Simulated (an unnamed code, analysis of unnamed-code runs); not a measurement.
# Core levels around Zn_i in Ba2ZnF6 (I4/mmm)

Aim: core-level binding energies of the atoms next to Zn_i in Ba2ZnF6 (I4/mmm), against far atoms. Model: a cell of 54 host atoms with 1 Zn put in, relaxed beforehand.

Program: the unnamed code. Level of theory: plane-wave PAW DFT, PBEsol; single point of a charged defect supercell with a full core hole on one atom; PAW set soft_1. Results are calculated unless marked as measured.

## Step 1: Set-up

The cell holds 55 atoms: 12 Ba, 7 Zn and 36 F. Cell: a = 8.216 Å, b = 12.323 Å, c = 8.441 Å, α = 104.1°, β = 104.1°, γ = 90.0°. It derives from Ba2ZnF6 (space group I4/mmm). Nearest the centre at fractional (0.011, 0.674, 0.043): Zn55 at 0.78 Å, F18 at 2.04 Å, F51 at 2.33 Å, F13 at 2.53 Å, F27 at 2.67 Å, F24 at 2.74 Å, Ba20 at 2.75 Å, F22 at 2.76 Å. The cell carries charge +1.

The cell's shortest repeat is 8.2 Å. The defect is built on the structure that the defect-free cell relaxes to from random displacements, which lies below the symmetric one at these k-points.

## Step 2: A core hole on one atom

The cell is charged (+1), so each hole is a run of its own, at one more unit of charge.

File core.qp1_M1.Zn_a/input.yaml:

```yaml
crystal:
  lattice:
    - [0.0, -8.21559587, 0.0]
    - [12.32339381, 0.0, 0.0]
    - [-2.05389897, 2.05389897, 7.92570126]
  atoms:
    - { symbol: Ba, position: [0.42193225233, 0.27116002228, 0.67629367994] }
    - { symbol: Ba, position: [0.0719442434, 0.04711472678, 0.30035007796] }
    - { symbol: Zn_a, position: [0.25141358917, 0.1694866166, 0.00404002554] }
    - { symbol: F, position: [0.32833204018, 0.18814028378, 0.24288965736] }
    - { symbol: F, position: [0.18177696629, 0.1534411397, 0.76646836506] }
    - { symbol: F, position: [0.28251203547, 0.00096920378, -0.02571492157] }
    - { symbol: F, position: [0.11893027898, 0.24528552505, 0.48418486423] }
    - { symbol: F, position: [0.3728791028, 0.07138962998, 0.48847521251] }
    - { symbol: F, position: [0.00342156011, 0.14407020504, 0.01066657409] }
    - { symbol: Ba, position: [0.42301611183, 0.60778217397, 0.68926983139] }
    - { symbol: Ba, position: [0.06274627165, 0.38441782107, 0.30394878454] }
    - { symbol: Zn, position: [0.27600960234, 0.47964591082, -0.00410289275] }
    - { symbol: F, position: [0.24071870698, 0.57905480681, 0.20973051225] }
    - { symbol: F, position: [0.22385179372, 0.42766436926, 0.75859741625] }
    - { symbol: F, position: [0.2344119481, 0.34316967927, 0.06204253241] }
    - { symbol: F, position: [0.11583356471, 0.57451539904, 0.52685180206] }
    - { symbol: F, position: [0.3668352406, 0.41249879776, 0.47887601791] }
    - { symbol: F, position: [-0.00675575385, 0.50597549754, -0.06834280588] }
    - { symbol: Ba, position: [0.43844862602, 0.95384609209, 0.70715991948] }
    - { symbol: Ba, position: [0.07494451268, 0.73677241421, 0.38928847811] }
    - { symbol: Zn, position: [0.24388314247, 0.84480397635, -0.01403314777] }
    - { symbol: F, position: [0.26373867764, 0.8372182051, 0.21875366887] }
    - { symbol: F, position: [0.17962390949, 0.78336173548, 0.74703296135] }
    - { symbol: F, position: [0.31530527617, 0.64368953709, -0.03499737787] }
    - { symbol: F, position: [0.13050889999, 0.93756092455, 0.53805740855] }
    - { symbol: F, position: [0.38573482954, 0.7537966035, 0.51450266618] }
    - { symbol: F, position: [-0.00790106361, 0.87785357586, -0.01499095331] }
    - { symbol: Ba, position: [0.92672020853, 0.28253375071, 0.69440313403] }
    - { symbol: Ba, position: [0.58156764217, 0.04818725925, 0.29470546514] }
    - { symbol: Zn, position: [0.75160114198, 0.17126368455, 0.00048612172] }
    - { symbol: F, position: [0.80291248278, 0.2089872411, 0.24233945081] }
    - { symbol: F, position: [0.69385068878, 0.12737820362, 0.75698745903] }
    - { symbol: F, position: [0.7118123619, 0.0042747821, 0.00092423951] }
    - { symbol: F, position: [0.63050505002, 0.2437870454, 0.49925217617] }
    - { symbol: F, position: [0.87359892551, 0.08349299856, 0.49631289336] }
    - { symbol: F, position: [0.49905026526, 0.19777089042, -0.01312969538] }
    - { symbol: Ba, position: [0.87464435352, 0.61023627781, 0.67424308081] }
    - { symbol: Ba, position: [0.56949358172, 0.36555931612, 0.29306070412] }
    - { symbol: Zn, position: [0.7546591572, 0.50064426271, 0.00047459405] }
    - { symbol: F, position: [0.85314244008, 0.55393568124, 0.23914266017] }
    - { symbol: F, position: [0.65936765414, 0.45663268171, 0.7577534387] }
    - { symbol: F, position: [0.80341109941, 0.3372783417, 0.00305326666] }
    - { symbol: F, position: [0.5980972943, 0.5730480001, 0.45893845935] }
    - { symbol: F, position: [0.86169641179, 0.41462037254, 0.50010893601] }
    - { symbol: F, position: [0.52422630599, 0.48172614879, 0.05552632874] }
    - { symbol: Ba, position: [0.91190965945, 0.96397588452, 0.71131815372] }
    - { symbol: Ba, position: [0.56198217189, 0.72112427827, 0.28812059103] }
    - { symbol: Zn, position: [0.74999461488, 0.83472856688, 0.00499133603] }
    - { symbol: F, position: [0.8305128774, 0.86732908465, 0.24555459695] }
    - { symbol: F, position: [0.67184951615, 0.79343591695, 0.76488937427] }
    - { symbol: F, position: [0.71781067747, 0.66249173917, -0.01825325779] }
    - { symbol: F, position: [0.61763914482, 0.91821163745, 0.48947021998] }
    - { symbol: F, position: [0.84111640826, 0.7610122683, 0.52309237006] }
    - { symbol: F, position: [0.50062956279, 0.84353186981, 0.03871965314] }
    - { symbol: Zn, position: [0.10453718346, 0.66651915451, 0.04180549796] }
total_charge: 2
basis:
  ecutwfc: 420
  xc_grid: 2
hamiltonian:
  xc: pbesol
  pseudopotentials:
    kind: paw
    core_hole: { Zn_a: "2p" }
    paw: { folder: soft_1 }
    xc_functional: pbe
kpoints:
  mp_grid: { grid: [1, 1, 1] }
magnetization:
  spin_polarized: true
  initial_magnetization: 1
  spin_locking: { lock_magnetization: hard }
scf:
  occupations: { method: fermi_dirac, width: 0.01 }
  max_iter: 80
output: {}
```

Command:

```sh
$ dft run input.yaml --threads 4 --pin off --max-ram 7536MiB --backend cpu --events-out ev --progress --plain --runs-dir out
```

Numbers of over 12 decimals in the logs are rounded to 6 here.

Output:

```text
[... repeated set-up lines and file paths are left out, and long positions are rounded to six places ...]
Engine: dft, aarch64-unknown-linux-gnu
Pseudopotentials: kind: paw
Pseudopotential: Ba, paw, valence charge 10, recommended cutoff 420 eV (normal), soft_1/Ba.paw
Pseudopotential: Zn_a, paw, valence charge 13, recommended cutoff 420 eV (normal), soft_1/Zn.paw, 2p core hole on 1 atom (core spin parallel to the valence's): core energy change +1341.911691 eV an atom, in the total energy; scattering error 0.022 eV; [...]
Pseudopotential: F, paw, valence charge 7, recommended cutoff 420 eV (normal), soft_1/F.paw
Pseudopotential: Zn, paw, valence charge 12, recommended cutoff 420 eV (normal), soft_1/Zn.paw
Several datasets of one element share the cell: Zn_a, Zn
Functional definition: PBEsol
  exchange = pbesol_x
  correlation = pbesol_c
Crystal: 55 atoms, lattice volume = 802.430 Å³
Basis set: ecut = 420 eV, 15695 PW (Γ), exchange–correlation on 120×180×120 points (8 copies of the dense FFT grid, shifted against one another)
Bands: 283, of which v1, the nominal top of the filled ones, is band 228 counted from 1 (227 counted from 0)
Symmetry: 1 space group operations
Space group: P1 (ITA 1), of the structure as read, at distance tolerance 9.3e-5 Å
Magnetic group: BNS 1.1 (UNI 1), of the structure as read, at distance tolerance 9.3e-5 Å
k-points: 1
Non-local potential: Ba, projectors of the file, l = 0: 3, l = 1: 2, l = 2: 2, l = 3: 2
Non-local potential: Zn_a, projectors of the file, l = 0: 2, l = 1: 2, l = 2: 3, l = 3: 1
Non-local potential: F, projectors of the file, l = 0: 2, l = 1: 2, l = 2: 1
Non-local potential: Zn, projectors of the file, l = 0: 2, l = 1: 2, l = 2: 3, l = 3: 1
PAW form: soft (Blöchl's): semilocal exchange-correlation on the pseudo side does not see the compensation charge
PAW frozen core: Ba, regenerated for the run's functional, and the local potential with it (the file was generated under x = pbe(κ = 0.804, μ = 0.219515), c = pbe(β = 0.066725))
PAW frozen core: Zn_a, regenerated for the run's functional, and the local potential with it (the file was generated under x = pbe(κ = 0.804, μ = 0.219515), c = pbe(β = 0.066725))
PAW frozen core: F, regenerated for the run's functional, and the local potential with it (the file was generated under x = pbe(κ = 0.804, μ = 0.219515), c = pbe(β = 0.066725))
PAW frozen core: Zn, regenerated for the run's functional, and the local potential with it (the file was generated under x = pbe(κ = 0.804, μ = 0.219515), c = pbe(β = 0.066725))
PAW one-centre angular grid: Ba, 194 points (default); XC on 64 Gauss nodes
PAW one-centre angular grid: Zn_a, 590 points (default); XC on its mesh's 2673 points in the sphere
PAW one-centre angular grid: F, 110 points (default); XC on 64 Gauss nodes
PAW one-centre angular grid: Zn, 590 points (default); XC on 64 Gauss nodes
Initial density: superposition of atomic densities (chi_scale 0.1, normalization cell, long waves kept (reshape's long-wave potential 0.33 eV rms))
Starting moments: Σ|m| = 1 μB on 55 of 55 sites
Initial wavefunctions: pseudopotential atomic-orbital guess
Functional: x = pbesol(κ = 0.804, μ = 0.123457), c = pbesol(β = 0.046)
SCF iter   1: F=—  HF=-121268.692034 eV  |F-HF|=—  |Δ(HF+E_count)|=         —  Δρ=8.93e-2 (↑8.86e-2 ↓8.93e-2)  dr2=2.15e2  dr2_m=1.24e-1  M=1.000 μB ∫|m|=1.075 μB  β_m=0.30  ethr=3.10e-3  ⟨swp⟩=8.0  Hψ=3026  notcnv=0  defer=90
preconditioner: auto → Resta (q_TF=auto, 2.482 Å⁻¹)  ε∞=4.8  [insulator: Δε(μ)=0.674 eV  Ē_g=14.043 eV  σ=0.010 eV  W_gap=1.00  n_scr=202 (ndim 8)  ℏωp=27.2 eV  f_vac=0.000  D(μ)=0.00/eV (n_scr^D=0)  ε∞_Penn≈4.8]
spin=Collinear: Resta preconditioning applied to the charge; magnetization (m = ρ↑ − ρ↓) channel mixes plain (no charge-response kernel on spin).
SCF iter   2: F=—  HF=-121219.005296 eV  |F-HF|=—  |Δ(HF+E_count)|=    4.97e1  Δρ=3.04e-2 (↑3.04e-2 ↓3.03e-2)  dr2=3.85e1  dr2_m=5.89e-2  M=1.000 μB ∫|m|=1.074 μB  β_m=0.37  ethr=3.10e-3  ⟨swp⟩=5.0  Hψ=1125  notcnv=0  defer=98
SCF iter   3: F=—  HF=-121208.891231 eV  |F-HF|=—  |Δ(HF+E_count)|=    1.01e1  Δρ=1.31e-2 (↑1.29e-2 ↓1.31e-2)  dr2=9.89e0  dr2_m=1.77e-2  M=1.000 μB ∫|m|=1.067 μB  β_m=0.65  ethr=3.10e-3  ⟨swp⟩=3.0  Hψ=1037  notcnv=0  defer=98
SCF iter   4: F=—  HF=-121205.262369 eV  |F-HF|=—  |Δ(HF+E_count)|=    3.63e0  Δρ=4.43e-3 (↑4.16e-3 ↓4.43e-3)  dr2=6.49e-1  dr2_m=1.78e-3  M=1.000 μB ∫|m|=1.068 μB  β_m=0.74  ethr=2.17e-3  ⟨swp⟩=5.0  Hψ=1129  notcnv=0  defer=102
SCF iter   5: F=—  HF=-121205.211321 eV  |F-HF|=—  |Δ(HF+E_count)|=   5.10e-2  Δρ=3.88e-3 (↑3.88e-3 ↓3.87e-3)  dr2=3.27e-1  dr2_m=2.09e-4  M=1.000 μB ∫|m|=1.068 μB  β_m=0.69  ethr=1.43e-4  ⟨swp⟩=4.5  Hψ=1096  notcnv=0  defer=102
SCF iter   6: F=—  HF=-121205.128023 eV  |F-HF|=—  |Δ(HF+E_count)|=   8.33e-2  Δρ=7.94e-4 (↑7.92e-4 ↓7.94e-4)  dr2=1.99e-2  dr2_m=1.32e-5  M=1.000 μB ∫|m|=1.067 μB  β_m=0.79  ethr=7.18e-5  ⟨swp⟩=4.5  Hψ=907  notcnv=0  defer=102
SCF iter   7: F=—  HF=-121205.132418 eV  |F-HF|=—  |Δ(HF+E_count)|=   4.40e-3  Δρ=5.26e-4 (↑5.22e-4 ↓5.26e-4)  dr2=5.28e-3  dr2_m=4.32e-6  M=1.000 μB ∫|m|=1.067 μB  β_m=0.74  ethr=4.38e-6  ⟨swp⟩=4.5  Hψ=1104  notcnv=0  defer=102
SCF iter   8: F=—  HF=-121205.132056 eV  |F-HF|=—  |Δ(HF+E_count)|=   3.62e-4  Δρ=2.00e-4 (↑2.00e-4 ↓1.95e-4)  dr2=8.69e-4  dr2_m=1.16e-6  M=1.000 μB ∫|m|=1.066 μB  β_m=0.75  ethr=1.16e-6  ⟨swp⟩=3.5  Hψ=911  notcnv=0  defer=102
SCF iter   9: F=—  HF=-121205.131994 eV  |F-HF|=—  |Δ(HF+E_count)|=   6.21e-5  Δρ=5.25e-5 (↑5.05e-5 ↓5.25e-5)  dr2=7.14e-5  dr2_m=6.91e-8  M=1.000 μB ∫|m|=1.066 μB  β_m=0.81  ethr=1.91e-7  ⟨swp⟩=2.0  Hψ=759  notcnv=0  defer=102
SCF iter  10: F=—  HF=-121205.132882 eV  |F-HF|=—  |Δ(HF+E_count)|=   8.88e-4  Δρ=3.84e-5 (↑3.72e-5 ↓3.84e-5)  dr2=3.06e-5  dr2_m=3.23e-8  M=1.000 μB ∫|m|=1.066 μB  β_m=0.72  ethr=1.57e-8  ⟨swp⟩=2.5  Hψ=939  notcnv=0  defer=102
SCF iter  11: F=—  HF=-121205.132879 eV  |F-HF|=—  |Δ(HF+E_count)|=   2.55e-6  Δρ=8.71e-6 (↑8.64e-6 ↓8.71e-6)  dr2=2.58e-6  dr2_m=9.08e-9  M=1.000 μB ∫|m|=1.066 μB  β_m=0.86  ethr=6.73e-9  ⟨swp⟩=2.0  Hψ=883  notcnv=0  defer=102
SCF iter  12: F=—  HF=-121205.132880 eV  |F-HF|=—  |Δ(HF+E_count)|=   1.36e-6  Δρ=5.97e-6 (↑5.97e-6 ↓5.92e-6)  dr2=7.06e-7  dr2_m=3.11e-10  M=1.000 μB ∫|m|=1.066 μB  β_m=0.71  ethr=5.68e-10  ⟨swp⟩=2.0  Hψ=823  notcnv=0  defer=102
SCF iter  13: F=—  HF=-121205.132880 eV  |F-HF|=—  |Δ(HF+E_count)|=   1.87e-7  Δρ=3.18e-6 (↑3.16e-6 ↓3.18e-6)  dr2=2.19e-7  dr2_m=2.88e-10  M=1.000 μB ∫|m|=1.066 μB  β_m=0.65  ethr=1.55e-10  ⟨swp⟩=2.0  Hψ=883  notcnv=0  defer=102
SCF iter  14: F=-121205.132880 eV  HF=-121205.132880 eV  |F-HF|=2.04e-8  |Δ(HF+E_count)|=  6.84e-10  Δρ=1.45e-6 (↑1.38e-6 ↓1.45e-6)  dr2=5.32e-8  dr2_m=3.92e-11  M=1.000 μB ∫|m|=1.066 μB  ethr=2.20e-11  ⟨swp⟩=3.0  Hψ=1288  notcnv=0
SCF 1 converged in 14 iterations: F = -121205.132880 eV  dr2 = 5.32e-8
  greatest PAW one-centre occupation: 0.998 electrons in one spin orbital (limit 2), on the Zn atom at site 2 (counted from 0), in its partial waves of l = 2
SCF converged after 14 iterations
Stability checked in part: among states of this total moment the steps that led to this state did not find it unstable. No probe was made; neither looks for a lower state of another moment (fixed_total_moment; see scf.lower_state_search)
Magnetization: 1.0000 μB (228.0000 up, 227.0000 down)
Absolute magnetization: 1.1071 μB (∫|ρ↑−ρ↓|, with the PAW one-centre terms)
Spin contamination: 0.0025 ħ² per cell (⟨S²⟩ above its minimum at these occupations)
Per-site moments (μB) at R_I (Å): [(9.466275928434987e-5, 1.034072), (0.00045812, 1.042359), (0.014594, 0.786643), [... 52 left out ...]
Free energy (F): -121205.132880 eV
Harris-Foulkes:  -121205.132880 eV  (|F-HF|=2.04e-8)
Internal energy: -121205.132880 eV  (E = F + TS)
E sigma→0 (E₀):  -121205.132880 eV
Fermi energy:    8.692505 (↑ 8.889946, ↓ 7.544558) eV
--- Per-component energies (eV) ---
  E_band       = -879.025880
  E_kinetic    = 10027.321626
  E_local      = -39900.148272  (includes V_loc(G=0)·N_el)
  E_nonlocal   = 10050.241020
  E_hartree    = 15205.095749
  E_xc         = -5631.158052
  E_vxc        = -5423.293800  (∫ρ·V_xc dr)
  E_paw        = -81384.666364  (= ΣΔE_a)
  E_vpaw       = -6043.369067  (= ΣTr[D̂ρ^β])
  E_aug_tail   = 0.023209  (compensation charges beyond the density's cutoff)
  E_ewald      = -30921.882808
  E_core_change = 1350.041012  (= ΣΔE_core)
  E_smearing   = -0.000000  (= −TS)
  E_closure    = -0.000000  (closes the sum)
  E_deformation_potential = 33.369390  (in the stress; not in F)
  Σ components = -121205.132880   (vs F -121205.132880, Δ=0.00e0)
```

Run time: 17 s. Hardware: 4 threads of Arm Neoverse V2, shared host; peak memory 1.5 GiB; 64 s of CPU time.

## Step 3: The other atoms

The same input with the label on another atom. Differences of total energies between atoms of one element are shifts of the binding energy; the hole's own image term cancels, but its interaction with the images of the charged defect depends on where it sits, and is left in.

```tsv
atom	shell	distance (Å)	shift from the farthest atom (eV)	time
F18	1s	2.04	+0.27	16 s
F51	1s	2.33	-0.14	16 s
F13	1s	2.53	+0.30	16 s
F27	1s	2.67	-0.20	16 s
F36	1s	7.07	+0.00	17 s
Zn55	2p	0.78	+1.11	20 s
Zn3	2p	6.48	+0.00	17 s
```

## Step 4: Outcome

```
shift of Zn 2p on Zn55, 0.8 Å from the centre : +1.11 eV
shift of F 1s on F13, 2.5 Å from the centre   : +0.30 eV
shift of F 1s on F18, 2.0 Å from the centre   : +0.27 eV
shift of F 1s on F27, 2.7 Å from the centre   : -0.20 eV
```

What this shows: The largest shift is +1.11 eV, on Zn55: a higher binding energy, as for an atom that has lost valence charge or screens less. Total-energy differences hold the final-state screening. The far atom is only some ångströms off, so it stands for the bulk roughly; holes see their images. Keep in mind: sampling at the zone centre alone can move energies of charged and open-shell states by tenths of an eV or more in cells of this size; the images are only 8.2 Å apart; PBEsol makes the gap too small and tends to spread out bound carriers; spin–orbit coupling, which can matter with heavy atoms, is left out.

[Logs are printed without paths, hosts, clocks, repeated set-up lines and the standing remarks that a program may print on its own settings, such as how far it seeks lower states.]

[Hosts, paths, dates, database ids (printed as entryN), source tags and the programs' standing remarks are cut or masked in the printed files.]

[For some hosts the program warned that the k-mesh of the response run may be too coarse for force constants and the static dielectric constant; such warnings are not shown here.]
